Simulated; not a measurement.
# Debugging a many-body input for MgF2 (Sellaite)

A first try at the G0W0 gap of MgF2 (Sellaite), what the program said, and an input that works.

Program: an electronic-structure code. Level of theory: G0W0 on PBE, plane waves, PAW. Results are calculated unless marked as measured.

### Step 1. Starting point

It takes space group P4_2/mnm (No. 136, tetragonal). The conventional cell has a = 4.625 Å, b = 4.625 Å, c = 3.052 Å, α = 90.00°, β = 90.00°, γ = 90.00°. Nearest to Mg lie 6 F at 1.98 to 2.00 Å. Nearest to F lie 3 Mg at 1.98 to 2.00 Å. Farther neighbours and most contacts between anions are not listed.

The cell and positions come from the Crystallography Open Database and are kept as given unless a step says otherwise. The default PAW set here is soft_2. Its files were made with PBE.

### Step 2. First try

input.yaml

```yaml
crystal:
  lattice:
    - [4.625, 0.0, 0.0]
    - [0.0, 4.625, 0.0]
    - [0.0, 0.0, 3.052]
  atoms:
    - { symbol: Mg, position: [0.0, 0.0, 0.0] }
    - { symbol: Mg, position: [0.5, 0.5, 0.5] }
    - { symbol: F, position: [0.303, 0.303, 0.0] }
    - { symbol: F, position: [0.197, 0.803, 0.5] }
    - { symbol: F, position: [0.697, 0.697, 0.0] }
    - { symbol: F, position: [0.803, 0.197, 0.5] }
kpoints:
  mp_grid: { grid: [1, 1, 1] }
hamiltonian:
  xc: pbe
scf:
  occupations: { method: fixed }
gw:
  n_empty_bands: 106
  ecut_chi: 80
  qp_bands: [v2, c2]
  qp_kpoints: band_edges
  screening: { model: contour_deformation }
```

Started as:

```console
> dft run input.yaml --threads 8 --pin off --max-ram 55296MiB --backend cuda --events-out ev --progress --plain --runs-dir out --devices 1 --max-vram 24GiB  # rebuilt from the run's record
```

Numbers of over 12 decimals in the logs are rounded to 6 here.

What it wrote:

```text
GPUs: using 1 of 1 available (devices: 1).
Engine: dft, x86_64-unknown-linux-gnu
Pseudopotentials: kind: paw
Pseudopotential: Mg, paw, valence charge 10, recommended cutoff 420 eV (normal), Mg.paw
Pseudopotential: F, paw, valence charge 7, recommended cutoff 420 eV (normal), F.paw
Functional definition: PBE
  parameter kappa = 0.804
  parameter beta = 0.066725
  exchange = pbe_x(kappa = kappa, mu = beta*pi^2/3)
  correlation = pbe_c(beta = beta)
device memory: the entry about to start is reckoned to put 0.5 GiB on a device that reports 78.6 GiB free (of which the cap on the GPU budget leaves the run 24.0 GiB)
GPU FFT provider: cuFFT
GPU libraries: cuBLAS 13.8.2, cuFFT 12.4.0, cuSOLVER 12.3.4
Crystal: 6 atoms, lattice volume = 65.284 Å³
Basis set: ecut = 420 eV, 1259 PW (Γ)
Bands: 30, of which v1, the nominal top of the filled ones, is band 24 counted from 1 (23 counted from 0)
Symmetry: 16 space group operations
Space group: P42/mnm (ITA 136), of the structure as read, at distance tolerance 4.0e-5 Å
k-points: 1
Non-local potential: Mg, projectors of the file, l = 0: 3, l = 1: 2, l = 2: 1
Non-local potential: F, projectors of the file, l = 0: 2, l = 1: 2, l = 2: 1
PAW form: soft (Blöchl's): semilocal exchange-correlation on the pseudo side does not see the compensation charge
PAW one-centre angular grid: Mg, 110 points (default); XC on 64 Gauss nodes
PAW one-centre angular grid: F, 110 points (default); XC on 64 Gauss nodes
Initial density: superposition of atomic densities (neutral atoms: chi_scale 0, normalization atom), corrected by the library's trained network
Initial wavefunctions: pseudopotential atomic-orbital guess
GPU buffer pool allocated for 24576 grid points (all kernels)
GPU transforms: local potential and band sums: pruned to the plane-wave sphere, on 30×30×24
Functional: x = pbe(κ = 0.804, μ = 0.219515), c = pbe(β = 0.066725)
SCF iter   1: F=—  HF=-7087.468194 eV  |F-HF|=—  |Δ(HF+E_count)|=         —  Δρ=3.48e-2  dr2=4.29e-1  ethr=1.77e-3  ⟨swp⟩=5.0  Hψ=124  notcnv=0  defer=3
preconditioner: auto → Resta (q_TF=auto, 2.592 Å⁻¹)  ε∞=2.9  [insulator: Δε(μ)=7.128 eV  Ē_g=18.795 eV  n_scr=18 (ndim 8)  ℏωp=26.0 eV  f_vac=0.092  ε∞_Penn≈2.9]
SCF iter   2: F=—  HF=-7087.373399 eV  |F-HF|=—  |Δ(HF+E_count)|=   9.48e-2  Δρ=1.45e-2  dr2=4.57e-2  ethr=8.93e-4  ⟨swp⟩=2.0  Hψ=48  notcnv=0  defer=3
SCF iter   3: F=—  HF=-7087.386441 eV  |F-HF|=—  |Δ(HF+E_count)|=   1.30e-2  Δρ=6.21e-3  dr2=1.17e-2  ethr=9.53e-5  ⟨swp⟩=2.0  Hψ=32  notcnv=0  defer=3
SCF iter   4: F=—  HF=-7087.389942 eV  |F-HF|=—  |Δ(HF+E_count)|=   3.50e-3  Δρ=6.94e-4  dr2=1.74e-4  ethr=2.43e-5  ⟨swp⟩=3.0  Hψ=45  notcnv=0  defer=3
SCF iter   5: F=—  HF=-7087.390038 eV  |F-HF|=—  |Δ(HF+E_count)|=   9.58e-5  Δρ=6.78e-5  dr2=2.25e-6  ethr=3.63e-7  ⟨swp⟩=2.0  Hψ=48  notcnv=0  defer=3
SCF iter   6: F=—  HF=-7087.390039 eV  |F-HF|=—  |Δ(HF+E_count)|=   8.54e-7  Δρ=1.90e-5  dr2=1.78e-7  ethr=4.70e-9  ⟨swp⟩=2.0  Hψ=48  notcnv=0  defer=1
SCF iter   7: F=-7087.390039 eV  HF=-7087.390039 eV  |F-HF|=2.02e-9  |Δ(HF+E_count)|=   1.34e-7  Δρ=3.95e-6  dr2=6.89e-9  ethr=2.08e-10  ⟨swp⟩=8.0  Hψ=104  notcnv=0
SCF 1 converged in 7 iterations: F = -7087.390039 eV  dr2 = 6.89e-9
[...]
device memory: the entry about to start is reckoned to put 0.6 GiB on a device that reports 78.6 GiB free (of which the cap on the GPU budget leaves the run 24.0 GiB)
NSCF: frozen V_eff on 1 k-points
[...]
device memory: the entry about to start is reckoned to put 0.8 GiB on a device that reports 78.6 GiB free (of which the cap on the GPU budget leaves the run 24.0 GiB)
NSCF: frozen V_eff on 1 k-points
G₀W₀ screening: q 1/1
G₀W₀ self-energy: k 1/1
device memory: the entry about to start is reckoned to put 0.4 GiB on a device that reports 78.5 GiB free (of which the cap on the GPU budget leaves the run 24.0 GiB)
NSCF: frozen V_eff on 1 k-points
device memory: the entry about to start is reckoned to put 0.4 GiB on a device that reports 78.5 GiB free (of which the cap on the GPU budget leaves the run 24.0 GiB)
NSCF: frozen V_eff on 1 k-points
device memory: the entry about to start is reckoned to put 0.4 GiB on a device that reports 78.5 GiB free (of which the cap on the GPU budget leaves the run 24.0 GiB)
NSCF: frozen V_eff on 1 k-points
device memory: the entry about to start is reckoned to put 0.4 GiB on a device that reports 78.5 GiB free (of which the cap on the GPU budget leaves the run 24.0 GiB)
NSCF: frozen V_eff on 1 k-points
device memory: the entry about to start is reckoned to put 0.4 GiB on a device that reports 78.5 GiB free (of which the cap on the GPU budget leaves the run 24.0 GiB)
NSCF: frozen V_eff on 1 k-points
SCF converged after 7 iterations
Free energy (F): -7087.390039 eV
Harris-Foulkes:  -7087.390039 eV  (|F-HF|=2.02e-9)
Internal energy: -7087.390039 eV  (E = F + TS)
E sigma→0 (E₀):  -7087.390039 eV
Fermi energy:    2.916020 eV
--- Per-component energies (eV) ---
  E_band       = -803.070328
  E_kinetic    = 996.663125
  E_local      = -5325.086169  (includes V_loc(G=0)·N_el)
  E_nonlocal   = 486.129328
  E_hartree    = 1926.581602
  E_xc         = -381.386040
  E_vxc        = -489.345941  (∫ρ·V_xc dr)
  E_paw        = -1390.735543  (= ΣΔE_a)
  E_vpaw       = -324.598004  (= ΣTr[D̂ρ^β])
  E_aug_tail   = 0.008481  (compensation charges beyond the density's cutoff)
  E_ewald      = -3399.564823
  E_smearing   = -0.000000  (= −TS)
  E_closure    = 0.000000  (closes the sum)
  Σ components = -7087.390039   (vs F -7087.390039, Δ=0.00e0)
--- Band table (eV) ---
  k-point 0: bands = [... 20 lower, 2.2807, 2.5976, 2.5976, 2.9160, 9.7767, 14.9762, 14.9762, 16.4623, ... 2 higher]
--- G₀W₀: contour deformation, 5 samples at zero and on the imaginary axis and 1 off it, 1 q-point, 106 empty bands' worth ---
  eigenvalues of the whole cell's RPA ε∞ on this k-mesh (on a slab, of 1 + 4πα/V) = 2.7508, 2.7508, 3.1799; static W/v taken at q = 0 is 0.337500
  gw.qp_kpoints: band_edges: 1 of 1 stored k-point solved, in 1 pass; an edge of the gap read off the rows below is read off those points alone
    ik  band        ε_KS         Σx   Σc(E_QP)       V_xc       Z   E_QP_lin       E_QP  E_QP is
     0    23      2.5976   -32.5197     6.2548   -24.2713  0.7830     0.5480     0.6040  root
     0    24      2.9160   -32.6562     6.3316   -24.3125  0.7820     0.8467     0.9040  root
     0    25      9.7767    -6.8170    -4.3922   -12.0105  0.8306    10.5852    10.5780  root
     0    26     14.9762    -5.0363    -4.5850   -10.5668  0.8275    15.9334    15.9217  root
```

It took 1.6 s on 1 × NVIDIA H100 80GB HBM3 with 8 threads of AMD EPYC 7R13 (Zen 3), shared host; peak memory 1.1 GiB.

Reading the cycles: dr2 is the Hartree energy of the density residual (eV), the measure of convergence; HF is the Harris–Foulkes estimate of the energy, which meets the free energy F at convergence.

**Diagnosis.**

The run ended normally, though the input holds a fault or crude settings.

The fault: G0W0 on a mesh far too coarse. So few points can't sample the density or the screening, and the band edges may lie elsewhere in the zone.

It printed a gap of 9.67 eV, which is an artefact of the settings.

### Step 3. A better input

G0W0 replaces the xc potential by the self-energy, built once from these orbitals. Only a window of levels is corrected, while the sums run over the empty bands that the input names.

input.yaml, as its differences from that of step 2:

```diff
@@ -13,3 +13,3 @@
 kpoints:
-  mp_grid: { grid: [1, 1, 1] }
+  mp_grid: { grid: [4, 4, 6] }
 hamiltonian:
@@ -19,4 +19,4 @@
 gw:
-  n_empty_bands: 106
-  ecut_chi: 80
+  n_empty_bands: 194
+  ecut_chi: 120
   qp_bands: [v2, c2]
```

What it wrote:

```text
GPUs: using 1 of 1 available (devices: 1).
[...]
GPU FFT provider: cuFFT
GPU libraries: cuBLAS 13.8.2, cuFFT 12.4.0, cuSOLVER 12.3.4
Crystal: 6 atoms, lattice volume = 65.284 Å³
Basis set: ecut = 420 eV, 1259 PW (Γ)
Bands: 30, of which v1, the nominal top of the filled ones, is band 24 counted from 1 (23 counted from 0)
Symmetry: 16 space group operations
[...]
k-points: 24 of 96
[...]
GPU buffer pool allocated for 24576 grid points (all kernels)
[...]
SCF iter   1: F=—  HF=-7091.069828 eV  |F-HF|=—  |Δ(HF+E_count)|=         —  Δρ=6.77e-4  dr2=1.87e-4  ethr=1.77e-3  ⟨swp⟩=4.0  Hψ=2965  notcnv=0  defer=83
[...]
SCF iter   6: F=-7091.070335 eV  HF=-7091.070335 eV  |F-HF|=1.42e-9  |Δ(HF+E_count)|=   1.90e-7  Δρ=2.62e-6  dr2=2.54e-9  ethr=1.03e-10  ⟨swp⟩=6.0  Hψ=2846  notcnv=0
SCF 1 converged in 6 iterations: F = -7091.070335 eV  dr2 = 2.54e-9
[...]
0    23      2.1202   -32.2763     5.2990   -24.3674  0.8204    -0.5441    -0.4897  root
     0    24      2.4395   -32.4744     5.4245   -24.4210  0.8186    -0.2457    -0.1893  root
     0    25      9.5742    -7.4917    -3.1387   -12.1034  0.8946    11.0555    11.0472  root
     0    26     14.7310    -5.7051    -3.4860   -10.8392  0.8891    16.3927    16.3792  root
     1    23      2.0289   -32.1382     5.3124   -24.1901  0.8199    -0.6632    -0.6068  root
     1    24      2.3048   -32.2454     5.4207   -24.1658  0.8184    -0.4126    -0.3540  root
     1    25     10.3702    -8.3238    -3.0695   -12.9784  0.8899    11.9652    11.9553  root
     1    26     15.3341    -6.1629    -3.4952   -11.4038  0.8850    17.0958    17.0798  root
[...]
23    23      1.9617   -31.9679     5.3424   -23.9432  0.8192    -0.7803    -0.7205  root
    23    24      1.9617   -31.9679     5.3424   -23.9432  0.8192    -0.7803    -0.7205  root
    23    25     15.7851    -7.2288    -3.7781   -13.0602  0.8860    17.8604    17.8384  root
    23    26     15.7851    -7.2288    -3.7781   -13.0602  0.8860    17.8604    17.8384  root
[key lines of the parts left out:]
SCF converged after 6 iterations
Free energy (F): -7091.070335 eV
Fermi energy:    2.439549 eV
```

It took 6.6 s on 1 × NVIDIA H100 80GB HBM3 with 8 threads; peak memory 1.4 GiB.

This step gave:

- bands summed: 218
- RPA ε∞ on this mesh (eigenvalues): 1.932, 1.932, 1.964
- plane waves in the screening matrix: 189
- q-points in the mesh: 96
- G0W0 gap on the mesh: 11.24 eV
- k of the valence top: 0, 0, 0
- k of the conduction bottom: 0, 0, 0
- starting gap on the mesh: 7.135 eV
- Z at the valence top: 0.8186
- Z at the conduction bottom: 0.8946
- least direct G0W0 gap on the computed points: 11.24 eV

The gap on the mesh goes from 7.13 eV to 11.24 eV, a correction of +4.10 eV. Between the two edge states, bare exchange in place of the xc potential would open the gap by 12.67 eV, and correlation takes back 8.56 eV.

### Step 4. Results

| Quantity | Value |
| --- | --- |
| first try | converged after 1.6 s |
| better run | G0W0 gap on the mesh 11.24 eV (4×4×6 mesh, 194 empty bands, screening to 120 eV) |

**Reading.** The second run differs in: mesh, empty bands and screening cutoff (eV). Bands and cutoff are finite, so the gap is not at the basis limit. The miss can reach some tenths of an eV and take either sign; the mesh is an error of its own.

[Paths, hosts, dates, memory and timing lines, banners, echoed tables and standing remarks are left out of the program output.]

[Logs are printed without paths, hosts, clocks, repeated set-up lines and the standing remarks that a program may print on its own settings, such as how far it seeks lower states.]

[Runs of the session that timed out or met a known fault of the program may be left out.]

[Cells called generated may have been cut or substituted from an entry of the Crystallography Open Database or the Materials Project.]

[Hosts, paths, dates, database ids (printed as entryN), source tags and the programs' standing remarks are cut or masked in the printed files.]
